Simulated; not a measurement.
# NbInO4 (P2/c): relaxation for a chemical potential

Wanted: NbInO4 (P2/c) at rest, in the settings of the defect cells.

Method: plane-wave PAW DFT, r2SCAN; relaxation of a reference phase for chemical potentials; PAW set soft_1.

## Step 1: The starting structure

The structure is monoclinic, space group P2/c (No. 13). The conventional cell has a = 4.879 Å, b = 5.830 Å, c = 5.185 Å, α = 90.00°, β = 90.86°, γ = 90.00°. Nearest to Nb lie 6 O at 1.91 to 2.17 Å. In has 6 O at 2.12 to 2.24 Å nearest. Nearest to O lie 1 Nb at 1.91 Å and 2 In at 2.16 to 2.24 Å. Nearest to O lie 2 Nb at 2.00 to 2.17 Å and 1 In at 2.12 Å. Farther neighbours and most contacts between anions are not listed.

## Step 2: Reference phase

Lattice and positions are set free, within the symmetry that the program keeps.

File r2scan/input.yaml:

```yaml
crystal:
  lattice:
    - [4.8787777, 0.0, 0.0]
    - [0.0, 5.8299481, 0.0]
    - [-0.0778573, 0.0, 5.1842395]
  atoms:
    - { symbol: Nb, position: [0.0, 0.82071799, 0.75] }
    - { symbol: Nb, position: [0.0, 0.17928201, 0.25] }
    - { symbol: In, position: [0.5, 0.31934391, 0.75] }
    - { symbol: In, position: [0.5, 0.68065609, 0.25] }
    - { symbol: O, position: [0.26128054, 0.38287784, 0.40289892] }
    - { symbol: O, position: [0.73871946, 0.38287784, 0.09710108] }
    - { symbol: O, position: [0.73871946, 0.61712216, 0.59710108] }
    - { symbol: O, position: [0.26128054, 0.61712216, 0.90289892] }
    - { symbol: O, position: [0.21611699, 0.89714857, 0.43666812] }
    - { symbol: O, position: [0.78388301, 0.89714857, 0.06333188] }
    - { symbol: O, position: [0.78388301, 0.10285143, 0.56333188] }
    - { symbol: O, position: [0.21611699, 0.10285143, 0.93666812] }
basis:
  ecutwfc: 500
  xc_grid: 2
hamiltonian:
  xc: r2scan
  pseudopotentials: { kind: paw, paw: { folder: soft_1 } }
kpoints:
  mp_grid: { grid: [6, 5, 5] }
scf:
  occupations: { method: fermi_dirac, width: 0.01 }
  max_iter: 150
output:
  forces: true
  stress: true
relax:
  f_tol: 0.01
  max_steps: 60
  cell: {}
checkpoint:
  write: "../r2scan.run"
  compress: false
  write_wavefunctions: false
  write_every: 100000
```

Started as:

```
dft run input.yaml --threads 4 --pin off --max-ram 6594MiB --backend cpu --events-out ev --progress --plain --runs-dir out
```

Numbers of over 12 decimals in the logs are rounded to 6 here.

The program printed:

```text
[... repeated set-up lines and file paths are left out, and long positions are rounded to six places ...]
Engine: dft, x86_64-unknown-linux-gnu
Pseudopotentials: kind: paw
Pseudopotential: Nb, paw, valence charge 13, recommended cutoff 500 eV (meta_gga), soft_1/Nb.paw
Pseudopotential: In, paw, valence charge 13, recommended cutoff 500 eV (meta_gga), soft_1/In.paw
Pseudopotential: O, paw, valence charge 6, recommended cutoff 500 eV (meta_gga), soft_1/O.paw
Functional definition: r2SCAN
  parameter k0 = 0.174
  parameter k1 = 0.065
  parameter a1 = 4.9479
  exchange = r2scan_x(k0 = k0, k1 = k1, a1 = a1)
  correlation = r2scan_c
Crystal: 12 atoms, lattice volume = 147.455 Å³
Basis set: ecut = 500 eV, 3753 PW (Γ), exchange–correlation on 72×90×80 points (8 copies of the dense FFT grid, shifted against one another)
Bands: 62, of which v1, the nominal top of the filled ones, is band 50 counted from 1 (49 counted from 0)
Symmetry: 4 space group operations
Space group: P2/c (ITA 13), of the structure as read, at distance tolerance 5.3e-5 Å
k-points: 48 of 150
Non-local potential: Nb, projectors of the file, l = 0: 3, l = 1: 2, l = 2: 2, l = 3: 1
Non-local potential: In, projectors of the file, l = 0: 2, l = 1: 2, l = 2: 2, l = 3: 1
Non-local potential: O, projectors of the file, l = 0: 2, l = 1: 2, l = 2: 1
PAW form: soft (Blöchl's): semilocal exchange-correlation on the pseudo side does not see the compensation charge
PAW frozen core: Nb, regenerated for the run's functional (the file was generated under x = pbe(κ = 0.804, μ = 0.219515), c = pbe(β = 0.066725))
PAW frozen core: In, regenerated for the run's functional (the file was generated under x = pbe(κ = 0.804, μ = 0.219515), c = pbe(β = 0.066725))
PAW frozen core: O, regenerated for the run's functional (the file was generated under x = pbe(κ = 0.804, μ = 0.219515), c = pbe(β = 0.066725))
PAW one-centre angular grid: Nb, 590 points (default); XC on 160 Gauss nodes
PAW one-centre angular grid: In, 590 points (default); XC on 160 Gauss nodes
PAW one-centre angular grid: O, 302 points (default); XC on 160 Gauss nodes
Initial density: superposition of atomic densities (chi_scale 0.1, normalization cell, long waves kept (reshape's long-wave potential 0.01 eV rms))
Initial wavefunctions: pseudopotential atomic-orbital guess
Functional: x = r2scan, c = r2scan; τ floored in thin density (d = 2e-4 eV/Å³)
SCF iter   1: F=—  HF=-24911.316425 eV  |F-HF|=—  |Δ(HF+E_count)|=         —  Δρ=9.76e-2  dr2=1.51e1  dr2_τ=1.52e0  ethr=3.10e-3  ⟨swp⟩=6.0  Hψ=10901  notcnv=0  defer=4
preconditioner: auto → Resta (q_TF=auto, 2.557 Å⁻¹)  ε∞=3.9  [insulator: Δε(μ)=4.795 eV  Ē_g=17.654 eV  σ=0.010 eV  W_gap=1.00  n_scr=38 (ndim 8)  ℏωp=30.0 eV  f_vac=0.000  D(μ)=0.00/eV (n_scr^D=0)  ε∞_Penn≈3.9]
SCF iter   2: F=—  HF=-24908.894179 eV  |F-HF|=—  |Δ(HF+E_count)|=    2.42e0  Δρ=4.77e-2  dr2=1.45e0  dr2_τ=7.19e-1  ethr=3.10e-3  ⟨swp⟩=3.0  Hψ=6402  notcnv=0  defer=255
SCF iter   3: F=—  HF=-24908.963176 eV  |F-HF|=—  |Δ(HF+E_count)|=   6.90e-2  Δρ=2.24e-2  dr2=4.62e-1  dr2_τ=3.03e-2  ethr=1.45e-3  ⟨swp⟩=2.0  Hψ=4192  notcnv=0  defer=111
automatic band count: iteration 3 solves 59 bands in place of 62: the levels show a gap, and the empty bands left out lie too high to hold charge; the band table lists the bands solved (type scf.n_extra_bands for more)
SCF iter   4: F=—  HF=-24908.993238 eV  |F-HF|=—  |Δ(HF+E_count)|=   3.01e-2  Δρ=4.94e-3  dr2=2.99e-2  dr2_τ=3.87e-3  ethr=4.62e-4  ⟨swp⟩=2.0  Hψ=4998  notcnv=0  defer=111
SCF iter   5: F=—  HF=-24908.993063 eV  |F-HF|=—  |Δ(HF+E_count)|=   1.75e-4  Δρ=2.14e-3  dr2=5.38e-3  dr2_τ=7.68e-4  ethr=2.99e-5  ⟨swp⟩=2.6  Hψ=5001  notcnv=0  defer=111
SCF iter   6: F=—  HF=-24908.992909 eV  |F-HF|=—  |Δ(HF+E_count)|=   1.55e-4  Δρ=5.15e-4  dr2=3.70e-4  dr2_τ=3.01e-5  ethr=5.38e-6  ⟨swp⟩=2.2  Hψ=4526  notcnv=0  defer=112
SCF iter   7: F=—  HF=-24908.993050 eV  |F-HF|=—  |Δ(HF+E_count)|=   1.42e-4  Δρ=1.08e-4  dr2=3.03e-5  dr2_τ=4.85e-6  ethr=3.70e-7  ⟨swp⟩=2.5  Hψ=4279  notcnv=0  defer=108
SCF iter   8: F=—  HF=-24908.993047 eV  |F-HF|=—  |Δ(HF+E_count)|=   3.05e-6  Δρ=3.54e-5  dr2=2.34e-6  dr2_τ=1.06e-7  ethr=3.03e-8  ⟨swp⟩=2.7  Hψ=4878  notcnv=0  defer=108
SCF iter   9: F=—  HF=-24908.993048 eV  |F-HF|=—  |Δ(HF+E_count)|=   5.60e-7  Δρ=7.38e-6  dr2=1.11e-7  dr2_τ=8.94e-9  ethr=2.34e-9  ⟨swp⟩=3.0  Hψ=5748  notcnv=0  defer=108
SCF iter  10: F=-24908.993048 eV  HF=-24908.993048 eV  |F-HF|=4.66e-10  |Δ(HF+E_count)|=   7.60e-9  Δρ=1.22e-6  dr2=1.96e-9  dr2_τ=1.36e-10  ethr=1.00e-10  ⟨swp⟩=4.0  Hψ=8947  notcnv=0
SCF 1 converged in 10 iterations: F = -24908.993048 eV  dr2 = 1.96e-9
  greatest PAW one-centre occupation: 1.001 electrons in one spin orbital (limit 2), on the Nb atom at site 1 (counted from 0), in its partial waves of l = 0
relax step   1: F+E_penalty+E_count = -24908.99304777 eV  Δ(F+E_penalty+E_count) = +0.000e0 eV  max|allowed force component| = 4.144e-1 eV/Å  Δτ_max = 0.0000 Å  P = -4.425 GPa  Ω = 147.455 Å³  (10 SCF iters, dr2 threshold 1.00e-7 eV, accepted)
[... the SCF cycles and remarks between the steps are left out from here to the last step ...]
relax step   2: F+E_penalty+E_count = -24909.05313464 eV  Δ(F+E_penalty+E_count) = -6.009e-2 eV  max|allowed force component| = 1.037e-1 eV/Å  Δτ_max = 0.0161 Å  P = +0.591 GPa  Ω = 144.743 Å³  energy of the carried Pulay correction = +1.667e-3 eV  (6 SCF iters, dr2 threshold 1.20e-6 eV, accepted)
relax step   3: F+E_penalty+E_count = -24909.05463447 eV  Δ(F+E_penalty+E_count) = -1.500e-3 eV  max|allowed force component| = 3.578e-2 eV/Å  Δτ_max = 0.0058 Å  P = +0.015 GPa  Ω = 145.128 Å³  energy of the carried Pulay correction = +1.427e-3 eV  (4 SCF iters, dr2 threshold 1.20e-6 eV, accepted)
relax step   4: F+E_penalty+E_count = -24909.05474806 eV  Δ(F+E_penalty+E_count) = -1.136e-4 eV  max|allowed force component| = 2.151e-2 eV/Å  Δτ_max = 0.0011 Å  P = -0.040 GPa  Ω = 145.179 Å³  energy of the carried Pulay correction = +1.396e-3 eV  (5 SCF iters, dr2 threshold 8.00e-8 eV, accepted)
relax step   5: F+E_penalty+E_count = -24909.05480407 eV  Δ(F+E_penalty+E_count) = -5.601e-5 eV  max|allowed force component| = 2.415e-2 eV/Å  Δτ_max = 0.0011 Å  P = -0.020 GPa  Ω = 145.171 Å³  energy of the carried Pulay correction = +1.401e-3 eV  (5 SCF iters, dr2 threshold 2.89e-8 eV, accepted)
relax step   6: F+E_penalty+E_count = -24909.05484417 eV  Δ(F+E_penalty+E_count) = -4.009e-5 eV  max|allowed force component| = 3.724e-3 eV/Å  Δτ_max = 0.0011 Å  P = +0.002 GPa  Ω = 145.165 Å³  energy of the carried Pulay correction = +1.405e-3 eV  (5 SCF iters, dr2 threshold 3.64e-8 eV, accepted)
Initial wavefunctions: pseudopotential atomic-orbital guess (no wavefunctions were taken with the density)
iter 1 solved again at ethr=5.23e-8 eV; its pass at ethr=3.10e-3 eV (dr2=5.23e-5 eV) is discarded
SCF iter   1: F=—  HF=-24909.053340 eV  |F-HF|=—  |Δ(HF+E_count)|=         —  Δρ=5.72e-5  dr2=4.72e-7  dr2_τ=2.25e-6  ethr=5.23e-8  ⟨swp⟩=3.2  Hψ=20302  notcnv=0
SCF iter   2: F=—  HF=-24909.053338 eV  |F-HF|=—  |Δ(HF+E_count)|=   2.76e-6  Δρ=2.99e-5  dr2=1.47e-7  dr2_τ=1.58e-7  ethr=4.72e-10  ⟨swp⟩=2.0  Hψ=4309  notcnv=0
SCF iter   3: F=—  HF=-24909.053338 eV  |F-HF|=—  |Δ(HF+E_count)|=   2.73e-7  Δρ=7.88e-6  dr2=6.51e-8  dr2_τ=1.37e-8  ethr=1.47e-10  ⟨swp⟩=2.0  Hψ=4992  notcnv=0
SCF iter   4: F=—  HF=-24909.053338 eV  |F-HF|=—  |Δ(HF+E_count)|=   9.86e-9  Δρ=1.13e-6  dr2=1.48e-9  dr2_τ=1.60e-10  ethr=6.51e-11  ⟨swp⟩=2.4  Hψ=4408  notcnv=0
SCF iter   5: F=-24909.053338 eV  HF=-24909.053338 eV  |F-HF|=7.28e-12  |Δ(HF+E_count)|=  2.22e-10  Δρ=3.11e-7  dr2=9.74e-11  dr2_τ=1.19e-11  ethr=1.00e-12  ⟨swp⟩=3.0  Hψ=12346  notcnv=0
SCF 7 converged in 5 iterations: F = -24909.053338 eV  dr2 = 9.74e-11
relax step   7: F+E_penalty+E_count = -24909.05333795 eV  Δ(F+E_penalty+E_count) = +1.506e-3 eV  max|allowed force component| = 3.548e-3 eV/Å  Δτ_max = 0.0000 Å  P = +0.009 GPa  Ω = 145.165 Å³  stress off target by 1.60e-2 GPa  SCF on the basis re-selected at this cell (its energy is not comparable with the rows above)  (5 SCF iters)
basis re-selected at this cell: Δ(F+E_penalty+E_count) = +1.506e-3 eV, ΔP = +0.007 GPa vs the last step (what re-selecting the basis moved, of the pressure what is left beyond the Pulay correction that the steps carried, after the strain that the cell walked [...]
SCF converged after 5 iterations
Free energy (F): -24909.053338 eV
Harris-Foulkes:  -24909.053338 eV  (|F-HF|=7.28e-12)
Internal energy: -24909.053338 eV  (E = F + TS)
E sigma→0 (E₀):  -24909.053338 eV
Fermi energy:    10.367815 eV
--- Per-component energies (eV) ---
  E_band       = -395.322230
  E_kinetic    = 2543.195766
  E_local      = -6276.154779  (includes V_loc(G=0)·N_el)
  E_nonlocal   = 1251.786340
  E_hartree    = 2311.939267
  E_xc         = -1147.952415
  E_vxc        = -1447.023333  (∫ρ·V_xc dr)
  E_paw        = -15995.320077  (= ΣΔE_a)
  E_vpaw       = -1183.104760  (= ΣTr[D̂ρ^β])
  E_aug_tail   = 0.001992  (compensation charges beyond the density's cutoff)
  E_vtau       = 92.097762  (kinetic-family band-sum trace: ∫τ·v_τ [+ j·A + Jᵃ·Aᵃ] dr)
  E_ewald      = -7597.840141
  E_core_change = 1.290710  (= ΣΔE_core)
  E_smearing   = -0.000000  (= −TS)
  E_closure    = 0.000000  (closes the sum)
  Σ components = -24909.053338   (vs F -24909.053338, Δ=0.00e0)
--- Forces (eV/Å), atoms counted from 1 ---
  atom   1  Nb    -0.00000000    -0.00354839     0.00000000
  atom   2  Nb     0.00000000     0.00354839    -0.00000000
  atom   3  In    -0.00000000     0.00000530     0.00000000
  atom   4  In     0.00000000    -0.00000530    -0.00000000
  atom   5  O      0.00096071     0.00193909    -0.00050125
  atom   6  O     -0.00096071     0.00193909     0.00050125
  atom   7  O     -0.00096071    -0.00193909     0.00050125
  atom   8  O      0.00096071    -0.00193909    -0.00050125
  atom   9  O      0.00164182     0.00186606     0.00149729
  atom  10  O     -0.00164182     0.00186606    -0.00149729
  atom  11  O     -0.00164182    -0.00186606    -0.00149729
  atom  12  O      0.00164182    -0.00186606     0.00149729
  max |Σ_I F_I| component: 4.34e-19 eV/Å
--- Stress (GPa, compression-positive) ---
        0.008947       0.000000       0.006284
        0.000000       0.015971      -0.000000
        0.006283      -0.000000       0.001578
  P = ⅓ Tr σ = 0.0088 GPa (0.088 kbar)
--- Relaxed structure (6 steps of the walk, 6 accepted, 1 SCFs on fresh bases) ---
  F+E_penalty+E_count = -24909.05333795 eV   max|allowed force component| = 3.548e-3 eV/Å   (the final SCF, on the basis selected at the relaxed cell)
  cell:  # Å, volume = 145.1651 Å³
    - [4.858774, 0.0, -0.00680311]
    - [0.0, 5.797632, 0.0]
    - [-0.084767, 0.0, 5.153412]
  atoms:
    - { symbol: Nb, position: [1.734723475976807e-18, 0.821762, 0.75] }
    - { symbol: Nb, position: [0.0, 0.178238, 0.25] }
    - { symbol: In, position: [0.500000, 0.318792, 0.75] }
    - { symbol: In, position: [0.5, 0.681208, 0.25] }
    - { symbol: O, position: [0.259641, 0.381124, 0.401470] }
    - { symbol: O, position: [0.740359, 0.381124, 0.098530] }
    - { symbol: O, position: [0.740359, 0.618876, 0.598530] }
    - { symbol: O, position: [0.259641, 0.618876, 0.901470] }
    - { symbol: O, position: [0.214793, 0.897284, 0.438482] }
    - { symbol: O, position: [0.785207, 0.897284, 0.061518] }
    - { symbol: O, position: [0.785207, 0.102716, 0.561518] }
    - { symbol: O, position: [0.214793, 0.102716, 0.938482] }
```

Elapsed: 47 s, on 4 threads of Intel Xeon Platinum 8488C (Sapphire Rapids), shared host; peak memory 0.94 GiB; 3 min of CPU time.

Relaxation path:

```tsv
step	energy less that of the first step (eV)	largest force component (eV/Å)	pressure (GPa)	volume (Å³)
1	0.0000	0.4144	-4.42	147.46
2	-0.0601	0.1037	0.59	144.74
3	-0.0616	0.0358	0.01	145.13
4	-0.0617	0.0215	-0.04	145.18
5	-0.0618	0.0241	-0.02	145.17
6	-0.0618	0.0037	0.00	145.17
7*	-0.0603	0.0035	0.01	145.17
```

Relaxation steps marked * repeat the geometry before them on a plane-wave basis chosen anew for their cell, so energy and pressure can jump there.

Forces are held to the 4 operations that the run works with; a distortion that breaks them can't arise in this run.

```tsv
cell as run	before	after	change
a (Å)	4.879	4.859	-0.4 %
b (Å)	5.830	5.798	-0.6 %
c (Å)	5.185	5.154	-0.6 %
β (°)	90.86	91.02	+0.2 %
volume (Å³/atom)	12.29	12.10	-1.6 %
```

The atoms that moved most (Å, as changes of fractional coordinates times the final cell):

```tsv
atom	dx	dy	dz	length
O5	-0.008	-0.010	-0.007	0.015
O8	-0.008	0.010	-0.007	0.015
O6	0.008	-0.010	0.007	0.015
O7	0.008	0.010	0.007	0.015
O12	-0.007	-0.001	0.009	0.011
O10	0.007	0.001	-0.009	0.011
O9	-0.007	0.001	0.009	0.011
O11	0.007	-0.001	-0.009	0.011
```

The relaxed structure:

```xyz
12
Lattice="4.8588 0.0000 -0.0068 0.0000 5.7976 0.0000 -0.0848 0.0000 5.1534" Properties=species:S:1:pos:R:3 pbc="T T T"
Nb   -0.0636    4.7643    3.8651
Nb   -0.0212    1.0334    1.2884
In    2.3658    1.8482    3.8617
In    2.4082    3.9494    1.2850
O     1.2275    2.2096    2.0672
O     3.5889    2.2096    0.5027
O     3.5465    3.5880    3.0794
O     1.1851    3.5880    4.6439
O     1.0065    5.2021    2.2582
O     3.8099    5.2021    0.3117
O     3.7675    0.5955    2.8884
O     0.9641    0.5955    4.8349
```

Numbers from this step:

| Property | Result |
| --- | --- |
| energy per atom on the program's zero | -2075.7544 eV |

The relaxation ends with a largest force component of 0.0035 eV/Å and a pressure of 0.01 GPa.

## Step 3: Summary of results

```yaml
formation_energy_from_nb_bcc_in_body_centred_tetragonal_and_o_o2_molecule: -2.505 eV/atom
volume_per_atom_start_and_end: 12.29 and 12.10 Å³
cell_vectors_at_the_end_lengths: 4.859, 5.798, 5.154 Å
```

In words: The cell shrank by 1.6 % in volume. First to last step the energy falls by 0.060 eV, across changes of basis; the largest move, 0.015 Å, is that of O5 and 3 other atoms alike. The energy per atom is on the program's own zero and has a meaning only in differences between runs alike.

[Logs are printed without paths, hosts, clocks, repeated set-up lines and the standing remarks that a program may print on its own settings, such as how far it seeks lower states.]

[Elemental Th, Pa, Ac and Ra were run at their measured lattice, without relaxation.]

[Hosts, paths, dates, database ids (printed as entryN), source tags and the programs' standing remarks are cut or masked in the printed files.]
